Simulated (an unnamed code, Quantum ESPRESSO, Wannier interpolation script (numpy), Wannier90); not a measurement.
# Spin Hall response of TiAu, part 2 of 3

Wanted: a Wannier model of TiAu with spin–orbit coupling and its spin Hall conductivity.

Quantum ESPRESSO and Wannier90; PBE, plane waves, spinors with spin–orbit coupling; Wannier interpolation.

So far. Step 2 (SCF on spinors): The run, held to time reversal, converged; its Fermi energy lies at 17.61 eV on this program's zero.

**7. Check of the interpolation**

Level of this step: PBE plane-wave DFT on spinors with spin-orbit coupling, PseudoDojo norm-conserving fully relativistic potentials; Wannier interpolation (Wannier90).

Before any sum the model is held against the path.

w.win

```
(the same file with)
geninterp = true
```

Started as:

```
$ OMP_NUM_THREADS=1 postw90.x w > geninterp.out
```

Log:

```text
[excerpt: banners, tables of k-points and intermediate centres left out]
                                    SYSTEM
                                    ------
                              Lattice Vectors (Ang)
                    a_1     3.322262   0.000000   0.000000
                    a_2     0.000000   3.322262   0.000000
                    a_3     0.000000   0.000000   6.102922
                   Unit Cell Volume:      67.36055  (Ang^3)
                        Reciprocal-Space Vectors (Ang^-1)
                    b_1     1.891237   0.000000   0.000000
                    b_2     0.000000   1.891237   0.000000
                    b_3     0.000000   0.000000   1.029537
 *----------------------------------------------------------------------------*
 |   Site       Fractional Coordinate          Cartesian Coordinate (Ang)     |
 +----------------------------------------------------------------------------+
 | ti   1   0.00000   0.50000   0.86450   |    0.00000   1.66113   5.27597    |
 | ti   2   0.50000   0.00000   0.13550   |    1.66113   0.00000   0.82695    |
 | au   1   0.00000   0.50000   0.36034   |    0.00000   1.66113   2.19916    |
 | au   2   0.50000   0.00000   0.63966   |    1.66113   0.00000   3.90377    |
 *----------------------------------------------------------------------------*
 *-------------------------------- POSTW90 -----------------------------------*
 |  Number of Wannier Functions               :                72             |
 |  Number of electrons per state             :                 1             |
 |  Scissor shift applied to conduction bands :             0.000             |
 |  Number of valence bands                   :       not defined             |
 |  Fermi energy (eV)                         :             0.000             |
[... cut ...]
 *----------------------------------------------------------------------------*
 *----------------------------------------------------------------------------*
 *------------------------Generic Band Interpolation--------------------------*
 |  Compute Properties at given k-points      :                 T             |
 |  Calculate band gradients                  :                 F             |
 |  Write data into a single file             :                 T             |
 *----------------------------------------------------------------------------*
 *---------------------------------- K-MESH ----------------------------------*
 +----------------------------------------------------------------------------+
 |                    Distance to Nearest-Neighbour Shells                    |
 |                    ------------------------------------                    |
 |          Shell             Distance (Ang^-1)          Multiplicity         |
 |          -----             -----------------          ------------         |
 +----------------------------------------------------------------------------+
 | The b-vectors are chosen automatically                                     |
 | The following shells are used:                       1,  2                 |
 +----------------------------------------------------------------------------+
 |                        Shell   # Nearest-Neighbours                        |
 |                        -----   --------------------                        |
 |                          1               2                                 |
 |                          2               4                                 |
 +----------------------------------------------------------------------------+
 | Completeness relation is fully satisfied [Eq. (B1), PRB 56, 12847 (1997)]  |
 +----------------------------------------------------------------------------+
 |                  b_k Vectors (Ang^-1) and Weights (Ang^2)                  |
 |                  ----------------------------------------                  |
 |            No.         b_k(x)      b_k(y)      b_k(z)        w_b           |
 |            ---        --------------------------------     --------        |
 +----------------------------------------------------------------------------+
 |                           b_k Directions (Ang^-1)                          |
 |                           -----------------------                          |
 |            No.           x           y           z                         |
 |            ---        --------------------------------                     |
 +----------------------------------------------------------------------------+
 Reading restart information from file w.chk :
 written on   at 19:58:42 ... done
 *---------------------------------------------------------------------------*
 |                      Generic Band Interpolation routines                  |
 *---------------------------------------------------------------------------*
 |                                All done.                                  |
 *---------------------------------------------------------------------------*
 *===========================================================================*
 *===========================================================================*
 All done: postw90 exiting
```

Wannier model against the run's bands. Electronic bands along the path, in eV, zero at the Fermi level; # counts the bands kept:

```
  point    #21    #22    #23    #24    #25    #26   #27   #28
      Γ  -0.86  -0.86   0.50   0.50   0.57   0.57  1.34  1.34
halfway  -0.73  -0.73   0.67   0.67   0.87   0.87  0.96  0.96
      X  -0.81  -0.81   0.18   0.18   0.18   0.18  0.64  0.64
halfway  -0.69  -0.69  -0.54  -0.54  -0.39  -0.39  1.21  1.21
      M  -1.22  -1.22  -0.22  -0.22  -0.22  -0.22  1.73  1.73
halfway  -0.70  -0.70  -0.07  -0.07   0.54   0.54  0.71  0.71
      Γ  -0.86  -0.86   0.50   0.50   0.57   0.57  1.34  1.34
halfway  -0.76  -0.76   0.56   0.56   0.63   0.63  1.36  1.36
      Z  -0.65  -0.65   0.67   0.67   0.71   0.71  1.31  1.31
halfway  -0.64  -0.64  -0.30  -0.30   0.52   0.52  0.81  0.81
      R  -1.70  -1.70   0.23   0.23   0.23   0.23  0.75  0.75
```

The same for DFT:

```
point    #21    #22    #23    #24    #25    #26   #27   #28
    Γ  -0.86  -0.86   0.50   0.50   0.57   0.57  1.34  1.34
    X  -0.81  -0.81   0.18   0.18   0.18   0.18  0.64  0.64
    M  -1.22  -1.22  -0.22  -0.22  -0.22  -0.22  1.73  1.73
    Γ  -0.86  -0.86   0.50   0.50   0.57   0.57  1.34  1.34
    Z  -0.65  -0.65   0.67   0.67   0.71   0.71  1.31  1.31
    R  -1.69  -1.69   0.23   0.23   0.23   0.23  0.75  0.75
```

Numbers from this step:

* miss along the path near the Fermi energy, r.m.s.: 0.0098 eV
* miss along the path near the Fermi energy, largest: 0.0619 eV

**8. Interpolation on dense meshes**

Now the model is summed over the zone. Several meshes show the convergence; the finer ones use the symmetry of the state to skip equivalent points.

A script takes Wannier90's subspace and gauge as they are, with no iterations of its own, and reads the exact spin matrices. Pairs of states closer than 0.02 eV are damped in the spin and orbital sums (the key broadening serves the optics alone). Meshes are rounded to multiples of the Wannier mesh, and the results are averaged over the point group, which imposes its zeros and equalities. The key l_leaves_out drops the listed p shells from the orbital operator. 

berry.in

```
seed = w
model = wannier90
reduce_mesh = true
fermi_energy = 17.60576
temperature = 300
threads = 4
electrons = 30
meshes = 16 16 12  32 32 24  48 48 36
outer_window = 8.61 57.32
frozen_window = 8.61 19.61
l_leaves_out = 2 5 8 11  # p shells of the metals
broadening = 0.1
```

Started as:

```
$ python berry.py berry.in
```

Log:

```text
Wannier interpolation of Berry-phase quantities

 bands 146, functions 72, k-points 48 (4 4 3), neighbours 6
 states in the outer window: 134 to 144; frozen: 36 to 40
 subspace: Omega_I = 55.5254 A^2 [...]; least singular value of the projections 1.49e-01; [...]; share on the trial orbitals 0.9914
 total spread 95.9664 A^2
   n      centre (A)                     spread (A^2)
   1    0.0000    1.6611    5.2689     2.1068
   2    0.0000    1.6611    5.2689     2.1068
   3    0.0000    1.6611    5.1301     2.1739
   4    0.0000    1.6611    5.1301     2.1739
   5    0.0000    1.6611    5.3383     2.0871
   6    0.0000    1.6611    5.3383     2.0871
[...]
sums are averaged over 32 operations of the point group (16 with time reversal)
 Fermi level of the model for 30 electrons at 300 K: 17.6257 eV (+20 meV from the typed one)
 model ready after 14 s

 anomalous Hall conductivity at the Fermi level (S/cm)
   mesh            T = 0: yz          zx          xy    |  T: yz          zx          xy       seconds   points summed
   16   16   12          0.0         0.0         0.0  |         0.0         0.0         0.0      13.1      3072
   32   32   24          0.0         0.0         0.0  |         0.0         0.0         0.0      15.5      3600
   48   48   36          0.0         0.0         0.0  |         0.0         0.0         0.0      39.5      9408
 mesh 16 16 12: spin Hall z:xy x:yz y:zx     286.0      60.7      46.7; orbital    2569.6    2458.7    1565.7; Nernst   0.000   0.000   0.000
 mesh 32 32 24: spin Hall z:xy x:yz y:zx     289.3      66.0      41.7; orbital    2585.9    2454.2    1544.3; Nernst   0.000   0.000   0.000
 mesh 48 48 36: spin Hall z:xy x:yz y:zx     288.2      67.0      46.2; orbital    2580.2    2455.2    1553.7; Nernst   0.000   0.000   0.000
 largest part removed by the averaging on the shifted mesh 16 16 12 (noise of model and mesh): ahc 0, shc 13, ohc 20

 at the Fermi level, T = 300 K: states below 30.000, density of states 2.170 /eV a cell
[...]
plasma energies xx yy zz (eV):    4.256    4.256    2.744
[...]
spin Hall conductivity ((hbar/e) S/cm); rows current, columns field
   x         0.0        0.0        0.0
             0.0        0.0       67.0
             0.0      -46.2        0.0
   y         0.0        0.0      -67.0
             0.0        0.0        0.0
            46.2        0.0        0.0
   z         0.0      288.2        0.0
          -288.2        0.0        0.0
             0.0        0.0        0.0
 orbital (atom-centred) Hall conductivity ((hbar/e) S/cm); rows current, columns field
   x         0.0        0.0        0.0
             0.0        0.0     2455.2
             0.0    -1553.7        0.0
   y         0.0        0.0    -2455.2
             0.0        0.0        0.0
          1553.7        0.0        0.0
   z         0.0     2580.2        0.0
         -2580.2        0.0        0.0
             0.0        0.0        0.0
[...]
done after 82 s
```

It took 82 s on 4 threads; peak memory 0.94 GiB; 5.2 min of CPU time.

The model follows the run's bands within 1.5 eV of the Fermi energy to 9.8 meV r.m.s. and 62 meV at worst, inside the 50 and 400 meV that were set as limits.

On the meshes from coarse to fine the spin Hall component z:xy at 300 K reads 286, 289 and 288 (hbar/e) S/cm. The last step changes it by under 1 %, so at the Fermi energy the sum has settled for this model.

T = 300 K, mesh [48, 48, 36]. The spin Hall conductivity by shift of the Fermi energy, zero at the neutral filling; values in (hbar/e) S/cm:

```
shift of the Fermi energy (eV)   z:xy  x:yz   y:zx
                         -1.50  -33.8   175    209
                         -1.40   69.7   206    159
                         -1.30    234   232    128
                         -1.20    254   247    206
                         -1.10    209   276    282
                         -1.00    163   349    391
                         -0.90    131   365    434
                         -0.80    185  86.9    142
                         -0.65    258  -137  -86.4
                         -0.55    433  -125   -201
                         -0.45    445  22.8  -88.4
                         -0.35    397  71.6  -48.8
                         -0.25    345    84   -5.2
                         -0.15    306  85.9   44.4
                         -0.05    292  77.7   48.9
                          0.00    288    67   46.2
                          0.05    284  48.6   40.3
                          0.15    243   2.1   30.4
                          0.25    245  38.5   74.4
                          0.35    289  75.7    109
                          0.45    336  94.1    131
                          0.55    370   126    169
                          0.65    449  76.2    133
                          0.80    472   246    190
                          0.90    422   372    294
                          1.00    179   156   47.5
                          1.10    128   137  -40.3
                          1.20   93.2   173  -21.7
                          1.30  -11.3   200   -3.2
                          1.40   -157   224    5.5
                          1.50   -102   261   14.3
```

Lorentzian half width 0.1 eV; sound only where both levels lie in the frozen window. The interband conductivity by photon energy:

```
photon energy (eV)  Re xx = Re yy (S/cm)  Re zz (S/cm)
             0.000                  1409           740
             0.200                   961           991
             0.400                  1242          1378
             0.600                  2601          3030
             0.800                  4096          3960
             1.000                  4832          3895
             1.200                  5253          3965
             1.400                  6428          4040
             1.600                  6390          4929
             1.800                  6229          6597
             2.000                  6376          8039
             2.200                  5744          7555
             2.400                  4862          7057
             2.600                  5104          7341
             2.800                  5740          7020
             3.000                  6007          6699
             3.200                  6661          6249
             3.400                  6360          5377
             3.600                  5903          5204
             3.800                  5724          5305
             4.000                  5681          5781
             4.200                  6055          5737
             4.400                  6982          5579
             4.600                  7587          5947
             4.800                  7793          6744
             5.000                  8094          6873
             5.200                  9095          6956
             5.400                  8946          7360
             5.600                  6954          7665
             5.800                  5675          6512
             6.000                  4616          5369
```

[end of part 2 of 3]

[Logs and program files are shortened in this print: banners, set-up blocks, solver, clock and traceback lines can be left out without a mark of their own.]

[Logs are printed without paths, hosts, clocks, repeated set-up lines and the standing remarks that a program may print on its own settings, such as how far it seeks lower states.]

[Hosts, paths, dates, database ids (printed as entryN), source tags and the programs' standing remarks are cut or masked in the printed files.]

[Where a cell is said to come from a database of computed structures, the database is the Materials Project.]

[Lattice constants of own cells that a recipe calls measured were typed without a cited source.]

[This study's Quantum ESPRESSO runs used version 7.5.]
